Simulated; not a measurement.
## Optical response of a layer of YF (model structure)

Wanted: the polarisability per area and the absorbance of a YF (model structure) sheet. The structure is a model built here, which may or may not match a known phase.

Main program and level: unnamed code; DFT, PBE, plane-wave PAW, default files, scalar-relativistic, independent-particle optical response without local fields.

**1. Starting point**

The cell holds 4 atoms: 2 Y and 2 F. Cell: a = 3.232 Å, b = 3.232 Å, c = 34.392 Å, α = 90.0°, β = 90.0°, γ = 60.0°. All Cl replaced by F in a single layer of YCl. Vacuum lies along c. The height across the vacuum is the one that the program set for its solve, not the one typed.

**2. Relaxation**

The structure was built or cut out here, so it is relaxed before any spectrum is computed.

This step: DFT, PBE, plane-wave PAW, default files, scalar-relativistic, relaxation.

The input, input.yaml:

```yaml
crystal:
  lattice:
    - [3.23186113, 0.0, 0.0]
    - [1.61593057, 2.79887384, 0.0]
    - [0.0, 0.0, 22.149085]
  atoms:
    - { symbol: "Y", position: [0.66666667, 0.66666667, 0.44630757] }
    - { symbol: "Y", position: [0.33333333, 0.33333333, 0.55369243] }
    - { symbol: F, position: [0.0, 0.0, 0.38044167] }
    - { symbol: F, position: [0.0, 0.0, 0.61955833] }
  periodic: [true, true, false]
kpoints:
  mp_grid: { grid: [9, 9, 1] }
scf:
  occupations: { method: fermi_dirac, width: 0.05 }
hamiltonian:
  xc: pbe
  pseudopotentials: { kind: paw }
output:
  forces: true
  stress: true
relax:
  f_tol: 0.02
  max_steps: 50
  cell: {}
```

Started as:

```console
$ dft run input.yaml --threads 4 --pin off --max-ram 8192MiB --backend cpu --events-out ev --progress --plain --runs-dir out
```

Numbers of over 12 decimals in the logs are rounded to 6 here.

Log:

```text
Warning: crystal.periodic: the lattice vector that does not repeat stood 0.000° off the slab's normal, 22.149 Å along it as the deck builds it. The run solves the slab on a vector along the normal, 34.392 Å long, with every atom where it was (on the deck's vector they left 16.85 Å outside them, and the widest stretch free of ions among them is 2.38 Å). A fractional position that the run reports is one of the run's ce [...]
crystal.periodic: the lattice vector that does not repeat stood 0.000° off the slab's normal, 22.149 Å along it as the deck builds it. The run solves the slab on a vector along the normal, 34.392 Å long, with every atom where it was (on the deck's vector they left 16.85 Å outside them, and the widest stretch free of ions among them is 2.38 Å). A fractional position that the run reports is one of the run's cell, which [...]
Engine: dft, x86_64-unknown-linux-gnu
Pseudopotentials: kind: paw
Pseudopotential: Y, paw, valence charge 11, recommended cutoff 420 eV (normal), Y.paw
Pseudopotential: F, paw, valence charge 7, recommended cutoff 420 eV (normal), F.paw
Functional definition: PBE
  parameter kappa = 0.804
  parameter beta = 0.066725
  exchange = pbe_x(kappa = kappa, mu = beta*pi^2/3)
  correlation = pbe_c(beta = beta)
Crystal: 4 atoms, lattice volume = 311.099 Å³
Basis set: ecut = 420 eV, 6187 PW (Γ), exchange–correlation on 48×48×480 points (8 copies of the dense FFT grid, shifted against one another)
Bands: 22, of which v1, the nominal top of the filled ones, is band 18 counted from 1 (17 counted from 0)
Symmetry: 12 space group operations
Space group: P-3m1 (ITA 164), of the structure as read, at distance tolerance 6.8e-5 Å
k-points: 12 of 81
Non-local potential: Y, projectors of the file, l = 0: 3, l = 1: 2, l = 2: 2, l = 3: 1
Non-local potential: F, projectors of the file, l = 0: 2, l = 1: 2, l = 2: 1
PAW form: soft (Blöchl's): semilocal exchange-correlation on the pseudo side does not see the compensation charge
PAW one-centre angular grid: Y, 590 points (default); XC on 64 Gauss nodes
PAW one-centre angular grid: F, 110 points (default); XC on 64 Gauss nodes
Initial density: superposition of atomic densities (neutral atoms: chi_scale 0, normalization atom), corrected by the library's trained network
Initial wavefunctions: pseudopotential atomic-orbital guess
Functional: x = pbe(κ = 0.804, μ = 0.219515), c = pbe(β = 0.066725)
SCF iter   1: F=—  HF=-9316.669884 eV  |F-HF|=—  |Δ(HF+E_count)|=         —  Δρ=3.01e-3  dr2=2.82e-2  ethr=1.77e-3  ⟨swp⟩=10.8  Hψ=1880  notcnv=0
preconditioner: auto → LDOS  [metal: Δε(μ)=0.028 eV  Ē_g=15.821 eV  σ=0.050 eV  W_gap=0.14  n_scr=20 (ndim 8)  ℏωp=11.9 eV  f_vac=0.768  D(μ)=6.40/eV (n_scr^D=20)  β→1.0]
SCF iter   2: F=—  HF=-9316.668523 eV  |F-HF|=—  |Δ(HF+E_count)|=   1.36e-3  Δρ=1.12e-3  dr2=2.70e-3  ethr=7.82e-5  ⟨swp⟩=3.9  Hψ=799  notcnv=0
SCF iter   3: F=—  HF=-9316.669255 eV  |F-HF|=—  |Δ(HF+E_count)|=   7.32e-4  Δρ=5.80e-4  dr2=1.44e-3  ethr=7.50e-6  ⟨swp⟩=3.7  Hψ=720  notcnv=0
SCF iter   4: F=—  HF=-9316.669322 eV  |F-HF|=—  |Δ(HF+E_count)|=   6.65e-5  Δρ=3.42e-4  dr2=2.91e-4  ethr=4.01e-6  ⟨swp⟩=2.3  Hψ=452  notcnv=0
SCF iter   5: F=—  HF=-9316.669621 eV  |F-HF|=—  |Δ(HF+E_count)|=   2.99e-4  Δρ=1.55e-4  dr2=5.56e-5  ethr=8.08e-7  ⟨swp⟩=3.8  Hψ=618  notcnv=0
SCF iter   6: F=—  HF=-9316.669610 eV  |F-HF|=—  |Δ(HF+E_count)|=   1.05e-5  Δρ=4.29e-5  dr2=5.14e-6  ethr=1.54e-7  ⟨swp⟩=3.4  Hψ=568  notcnv=0
SCF iter   7: F=—  HF=-9316.669624 eV  |F-HF|=—  |Δ(HF+E_count)|=   1.39e-5  Δρ=1.19e-5  dr2=3.43e-7  ethr=1.43e-8  ⟨swp⟩=3.5  Hψ=627  notcnv=0
SCF iter   8: F=-9316.669627 eV  HF=-9316.669627 eV  |F-HF|=4.92e-7  |Δ(HF+E_count)|=   2.52e-6  Δρ=3.54e-6  dr2=2.01e-8  ethr=2.78e-10  ⟨swp⟩=8.1  Hψ=1426  notcnv=0
SCF 1 converged in 8 iterations: F = -9316.669627 eV  dr2 = 2.01e-8
  greatest PAW one-centre occupation: 0.993 electrons in one spin orbital (limit 2), on the Y atom at site 1 (counted from 0), in its partial waves of l = 0
relax step   1: F+E_penalty+E_count = -9316.66962742 eV  Δ(F+E_penalty+E_count) = +0.000e0 eV  max|allowed force component| = 3.666e0 eV/Å  Δτ_max = 0.0000 Å  P = +13.598 N/m  Ω = 311.099 Å³  fix = [c, alpha, beta]  reactions: c +0.000 N/m  (8 SCF iters, dr2 threshold 1.00e-7 eV, accepted)
Crystal: 4 atoms, lattice volume = 319.888 Å³
Basis set: ecut = 420 eV, 6367 PW (Γ), exchange–correlation on 48×48×480 points (8 copies of the dense FFT grid, shifted against one another)
Initial density: handed on by an earlier stage of this run
Initial wavefunctions: those handed on with the density
iter 1 solved again at ethr=3.78e-4 eV; its pass at ethr=3.10e-3 eV (dr2=1.36e-1 eV) is discarded
SCF iter   1: F=—  HF=-9317.564992 eV  |F-HF|=—  |Δ(HF+E_count)|=         —  Δρ=5.74e-3  dr2=1.37e-1  ethr=3.78e-4  ⟨swp⟩=2.4  Hψ=2400  notcnv=0
preconditioner: auto → LDOS  [metal: Δε(μ)=0.045 eV  Ē_g=7.459 eV  σ=0.050 eV  W_gap=0.22  n_scr=20 (ndim 8)  ℏωp=8.3 eV  f_vac=0.761  D(μ)=8.15/eV (n_scr^D=22)  β→1.0]
SCF iter   2: F=—  HF=-9317.523717 eV  |F-HF|=—  |Δ(HF+E_count)|=   4.13e-2  Δρ=3.51e-3  dr2=3.05e-2  ethr=3.78e-4  ⟨swp⟩=3.8  Hψ=645  notcnv=0
SCF iter   3: F=—  HF=-9317.526027 eV  |F-HF|=—  |Δ(HF+E_count)|=   2.31e-3  Δρ=1.28e-3  dr2=6.22e-3  ethr=8.47e-5  ⟨swp⟩=2.9  Hψ=520  notcnv=0
SCF iter   4: F=—  HF=-9317.528621 eV  |F-HF|=—  |Δ(HF+E_count)|=   2.59e-3  Δρ=9.85e-4  dr2=2.67e-3  ethr=1.73e-5  ⟨swp⟩=3.2  Hψ=520  notcnv=0
SCF iter   5: F=—  HF=-9317.528571 eV  |F-HF|=—  |Δ(HF+E_count)|=   4.94e-5  Δρ=3.47e-4  dr2=2.73e-4  ethr=7.43e-6  ⟨swp⟩=2.8  Hψ=486  notcnv=0
SCF iter   6: F=—  HF=-9317.528707 eV  |F-HF|=—  |Δ(HF+E_count)|=   1.36e-4  Δρ=1.66e-4  dr2=3.95e-5  ethr=7.60e-7  ⟨swp⟩=3.5  Hψ=630  notcnv=0
SCF iter   7: F=—  HF=-9317.528803 eV  |F-HF|=—  |Δ(HF+E_count)|=   9.55e-5  Δρ=6.75e-5  dr2=6.70e-6  ethr=1.10e-7  ⟨swp⟩=2.8  Hψ=521  notcnv=0
SCF iter   8: F=—  HF=-9317.528828 eV  |F-HF|=—  |Δ(HF+E_count)|=   2.55e-5  Δρ=2.36e-5  dr2=6.12e-7  ethr=1.86e-8  ⟨swp⟩=2.6  Hψ=488  notcnv=0
SCF iter   9: F=-9317.528840 eV  HF=-9317.528838 eV  |F-HF|=2.24e-6  |Δ(HF+E_count)|=   9.47e-6  Δρ=7.98e-6  dr2=1.13e-7  ethr=1.11e-9  ⟨swp⟩=7.2  Hψ=1277  notcnv=0
SCF 2 converged in 9 iterations: F = -9317.528840 eV  dr2 = 1.13e-7
relax step   2: F+E_penalty+E_count = -9317.52884002 eV  Δ(F+E_penalty+E_count) = -8.592e-1 eV  max|allowed force component| = 8.417e-1 eV/Å  Δτ_max = 0.1947 Å  P = +14.347 N/m  Ω = 319.888 Å³  energy of the carried Pulay correction = -4.173e-3 eV  fix = [c, alpha, beta]  reactions: c +0.000 N/m  (9 SCF iters, dr2 threshold 4.00e-7 eV, accepted)
[...]
[... from here on, the SCF cycles and remarks between the steps are left out ...]
relax step   4: F+E_penalty+E_count = -9317.98866324 eV  Δ(F+E_penalty+E_count) = -2.914e-1 eV  max|allowed force component| = 4.844e-1 eV/Å  Δτ_max = 0.0977 Å  P = +5.134 N/m  Ω = 345.146 Å³  energy of the carried Pulay correction = -1.555e-2 eV  fix = [c, alpha, beta]  reactions: c +0.000 N/m  (8 SCF iters, dr2 threshold 4.00e-7 eV, accepted)
relax step   5: F+E_penalty+E_count = -9318.10805737 eV  Δ(F+E_penalty+E_count) = -1.194e-1 eV  max|allowed force component| = 5.858e-1 eV/Å  Δτ_max = 0.2000 Å  P = -0.908 N/m  Ω = 377.116 Å³  energy of the carried Pulay correction = -2.875e-2 eV  fix = [c, alpha, beta]  reactions: c -0.000 N/m  (9 SCF iters, dr2 threshold 4.00e-7 eV, accepted)
relax step   6: F+E_penalty+E_count = -9318.13338233 eV  Δ(F+E_penalty+E_count) = -2.532e-2 eV  max|allowed force component| = 1.510e-1 eV/Å  Δτ_max = 0.0638 Å  P = +0.130 N/m  Ω = 373.638 Å³  energy of the carried Pulay correction = -2.737e-2 eV  fix = [c, alpha, beta]  reactions: c +0.000 N/m  (7 SCF iters, dr2 threshold 4.00e-7 eV, accepted)
relax step   7: F+E_penalty+E_count = -9318.13529069 eV  Δ(F+E_penalty+E_count) = -1.908e-3 eV  max|allowed force component| = 6.258e-3 eV/Å  Δτ_max = 0.0154 Å  P = +0.027 N/m  Ω = 373.818 Å³  energy of the carried Pulay correction = -2.745e-2 eV  fix = [c, alpha, beta]  reactions: c +0.000 N/m  (6 SCF iters, dr2 threshold 4.00e-7 eV, accepted)
relax step   8: F+E_penalty+E_count = -9318.24911779 eV  Δ(F+E_penalty+E_count) = -1.138e-1 eV  max|allowed force component| = 2.380e-3 eV/Å  Δτ_max = 0.0000 Å  P = +1.967 N/m  Ω = 373.818 Å³  fix = [c, alpha, beta]  reactions: c +0.000 N/m  stress off target by 1.97e0 N/m on what of the cell is left free  SCF on the basis re-selected at this cell (its energy is not comparable with the rows above)  (9 SCF iters)
relax step   9: F+E_penalty+E_count = -9318.27052709 eV  Δ(F+E_penalty+E_count) = -2.141e-2 eV  max|allowed force component| = 3.840e-2 eV/Å  Δτ_max = 0.0458 Å  P = +0.465 N/m  Ω = 385.708 Å³  energy of the carried Pulay correction = -5.364e-3 eV  fix = [c, alpha, beta]  reactions: c +0.000 N/m  (7 SCF iters, dr2 threshold 4.00e-7 eV, accepted)
relax step  10: F+E_penalty+E_count = -9318.26992327 eV  Δ(F+E_penalty+E_count) = +6.038e-4 eV  max|allowed force component| = 1.278e-3 eV/Å  Δτ_max = 0.0254 Å  P = -0.096 N/m  Ω = 391.238 Å³  energy of the carried Pulay correction = -8.408e-3 eV  fix = [c, alpha, beta]  reactions: c -0.000 N/m  (7 SCF iters, dr2 threshold 2.31e-7 eV, accepted)
relax step  11: F+E_penalty+E_count = -9318.27051511 eV  Δ(F+E_penalty+E_count) = -5.918e-4 eV  max|allowed force component| = 2.236e-3 eV/Å  Δτ_max = 0.0032 Å  P = +0.018 N/m  Ω = 390.323 Å³  energy of the carried Pulay correction = -7.878e-3 eV  fix = [c, alpha, beta]  reactions: c +0.000 N/m  (6 SCF iters, dr2 threshold 9.78e-9 eV, accepted)
relax step  12: F+E_penalty+E_count = -9318.27952395 eV  Δ(F+E_penalty+E_count) = -9.009e-3 eV  max|allowed force component| = 2.586e-3 eV/Å  Δτ_max = 0.0000 Å  P = +0.099 N/m  Ω = 390.323 Å³  fix = [c, alpha, beta]  reactions: c +0.000 N/m  stress off target by 9.88e-2 N/m on what of the cell is left free  SCF on the basis re-selected at this cell (its energy is not comparable with the rows above)  (8 SCF iters)
relax step  13: F+E_penalty+E_count = -9318.27929990 eV  Δ(F+E_penalty+E_count) = +2.240e-4 eV  max|allowed force component| = 1.104e-3 eV/Å  Δτ_max = 0.0031 Å  P = +0.005 N/m  Ω = 391.112 Å³  energy of the carried Pulay correction = -2.973e-4 eV  fix = [c, alpha, beta]  reactions: c +0.000 N/m  (6 SCF iters, dr2 threshold 1.04e-8 eV, accepted)
iter 1 solved again at ethr=1.04e-7 eV; its pass at ethr=3.10e-3 eV (dr2=3.74e-5 eV) is discarded
SCF iter   1: F=—  HF=-9318.279560 eV  |F-HF|=—  |Δ(HF+E_count)|=         —  Δρ=1.03e-5  dr2=6.09e-8  ethr=1.04e-7  ⟨swp⟩=6.2  Hψ=2792  notcnv=0
preconditioner: auto → LDOS  [metal: Δε(μ)=0.012 eV  Ē_g=7.231 eV  σ=0.050 eV  W_gap=0.06  n_scr=20 (ndim 8)  ℏωp=7.5 eV  f_vac=0.771  D(μ)=9.10/eV (n_scr^D=52)  β→1.0]
SCF iter   2: F=—  HF=-9318.279680 eV  |F-HF|=—  |Δ(HF+E_count)|=   1.20e-4  Δρ=5.23e-6  dr2=5.00e-8  ethr=1.69e-10  ⟨swp⟩=4.2  Hψ=768  notcnv=0
SCF iter   3: F=—  HF=-9318.279679 eV  |F-HF|=—  |Δ(HF+E_count)|=   6.96e-7  Δρ=6.55e-7  dr2=2.12e-9  ethr=1.39e-10  ⟨swp⟩=2.1  Hψ=442  notcnv=0
SCF iter   4: F=—  HF=-9318.279680 eV  |F-HF|=—  |Δ(HF+E_count)|=   7.31e-7  Δρ=4.21e-7  dr2=8.37e-10  ethr=5.90e-12  ⟨swp⟩=3.4  Hψ=510  notcnv=0
SCF iter   5: F=—  HF=-9318.279680 eV  |F-HF|=—  |Δ(HF+E_count)|=   7.47e-9  Δρ=1.84e-7  dr2=2.40e-10  ethr=2.33e-12  ⟨swp⟩=2.5  Hψ=475  notcnv=0
SCF iter   6: F=-9318.279680 eV  HF=-9318.279680 eV  |F-HF|=1.45e-9  |Δ(HF+E_count)|=   1.89e-9  Δρ=3.76e-8  dr2=4.71e-12  ethr=1.00e-12  ⟨swp⟩=7.6  Hψ=1904  notcnv=0
SCF 14 converged in 6 iterations: F = -9318.279680 eV  dr2 = 4.71e-12
relax step  14: F+E_penalty+E_count = -9318.27967961 eV  Δ(F+E_penalty+E_count) = -3.797e-4 eV  max|allowed force component| = 1.076e-3 eV/Å  Δτ_max = 0.0000 Å  P = +0.009 N/m  Ω = 391.112 Å³  fix = [c, alpha, beta]  reactions: c +0.000 N/m  stress off target by 8.53e-3 N/m on what of the cell is left free  SCF on the basis re-selected at this cell (its energy is not comparable with the rows above)  (6 SCF iters)
basis re-selected at this cell: Δ(F+E_penalty+E_count) = -3.797e-4 eV, ΔP = +0.003 N/m vs the last step (what re-selecting the basis moved, of the pressure what is left beyond the Pulay correction that the steps carried, after the strain that the cell walked since its last selection, with what the two solves' SCF thresholds leave and, on support functions, any second-order correction that the steps lacked; it is no m [...]
SCF converged after 6 iterations
Free energy (F): -9318.279680 eV
Harris-Foulkes:  -9318.279680 eV  (|F-HF|=1.45e-9)
Internal energy: -9318.211283 eV  (E = F + TS)
E sigma→0 (E₀):  -9318.245481 eV
Entropy (-TS):   -0.068396 eV (-17.099 meV/atom)
Fermi energy:    -3.023074 eV
--- Per-component energies (eV) ---
  E_band       = -747.586587
  E_kinetic    = 1022.438494
  E_local      = -67506.758814  (includes V_loc(G=0)·N_el)
  E_nonlocal   = 245.958094
  E_hartree    = 33165.878301
  E_xc         = -506.553492
  E_vxc        = -602.930201  (∫ρ·V_xc dr)
  E_paw        = -6051.326952  (= ΣΔE_a)
  E_vpaw       = -238.054621  (= ΣTr[D̂ρ^β])
  E_aug_tail   = 0.004108  (compensation charges beyond the density's cutoff)
  E_ewald      = 30312.148978
  E_smearing   = -0.068396  (= −TS)
  E_closure    = 0.000000  (closes the sum)
  Σ components = -9318.279680   (vs F -9318.279680, Δ=0.00e0)
--- Forces (eV/Å), atoms counted from 1 ---
  atom   1  Y     -0.00000000     0.00000000    -0.00107565
  atom   2  Y     -0.00000000    -0.00000000     0.00107565
  atom   3  F      0.00000000     0.00000000     0.00036981
  atom   4  F     -0.00000000    -0.00000000    -0.00036981
  max |Σ_I F_I| component: 6.59e-17 eV/Å
--- 2D stress c σ (N/m, compression-positive) ---
        0.008527       0.000000      -0.000000
        0.000000       0.008527       0.000000
       -0.000000       0.000000       0.000000
  P = ½ c Tr σ = 0.0085 N/m
--- Relaxed structure (11 steps of the walk, 11 accepted, 3 SCFs on fresh bases) ---
  F+E_penalty+E_count = -9318.27967961 eV   max|allowed force component| = 1.076e-3 eV/Å   (the final SCF, on the basis selected at the relaxed cell)
  cell:  # Å, volume = 391.1118 Å³
    - [3.623712, -3.236759388162806e-9, 0]
    - [1.811856, 3.138227, 0]
    - [0, 0, 34.392430]
  atoms:
    - { symbol: Y, position: [0.666667, 0.666667, 0.280615] }
    - { symbol: Y, position: [0.333333, 0.333333, 0.363396] }
    - { symbol: F, position: [-1.189693843665653e-18, 5.94846921832831e-19, 0.247625] }
    - { symbol: F, position: [1.1896938436656527e-18, -5.948469218328319e-19, 0.396386] }
```

Wall time 9.2 s (4 threads of AMD EPYC 9R45, shared host); peak memory 0.76 GiB.

With the open boundary the program solves in a cell lengthened to 34.4 Å along the normal; volumes below are of that cell.

Step by step:

```csv
step,energy less that of the first step (eV),largest force component (eV/Å),volume (Å³)
1,0.0000,3.6664,311.10
2,-0.8592,0.8417,319.89
3,-1.0276,0.6554,325.22
4,-1.3190,0.4844,345.15
5,-1.4384,0.5858,377.12
6,-1.4638,0.1510,373.64
7,-1.4657,0.0063,373.82
8*,-1.5795,0.0024,373.82
9,-1.6009,0.0384,385.71
10,-1.6003,0.0013,391.24
11,-1.6009,0.0022,390.32
12*,-1.6099,0.0026,390.32
13,-1.6097,0.0011,391.11
14*,-1.6101,0.0011,391.11
```

Relaxation steps marked * repeat the geometry before them on a plane-wave basis chosen anew for their cell, so energy and pressure can jump there.

Forces are held to the 12 operations that the run works with; a distortion that breaks them can't arise in this run.

```csv
cell as run,before,after,change
a (Å),3.232,3.624,+12.1 %
b (Å),3.232,3.624,+12.1 %
```

The atoms that moved most (Å, along periodic axes as changes of fractional coordinates times the final cell, across vacuum about the mean position):

```csv
atom,dx,dy,dz,length
Y1,0.000,0.000,-0.234,0.234
Y2,0.000,0.000,0.234,0.234
F3,0.000,0.000,0.090,0.090
F4,0.000,0.000,-0.090,0.090
```

Final coordinates:

```cif
data_structure
_symmetry_space_group_name_H-M 'P 1'
_symmetry_Int_Tables_number 1
_cell_length_a 3.6237
_cell_length_b 3.6237
_cell_length_c 34.3924
_cell_angle_alpha 90.000
_cell_angle_beta 90.000
_cell_angle_gamma 60.000
_cell_volume 391.11
loop_
_atom_site_label
_atom_site_type_symbol
_atom_site_fract_x
_atom_site_fract_y
_atom_site_fract_z
_atom_site_occupancy
Y1 Y 0.66667 0.66667 0.28061 1
Y2 Y 0.33333 0.33333 0.36340 1
F3 F 0.00000 0.00000 0.24762 1
F4 F 0.00000 0.00000 0.39639 1
```

The relaxation ends with a largest force component of 0.0011 eV/Å.

(Part 1 of 2 ends here.)

[Logs are printed without paths, hosts, clocks, repeated set-up lines and the standing remarks that a program may print on its own settings, such as how far it seeks lower states.]

[Hosts, paths, dates, database ids (printed as entryN), source tags and the programs' standing remarks are cut or masked in the printed files.]
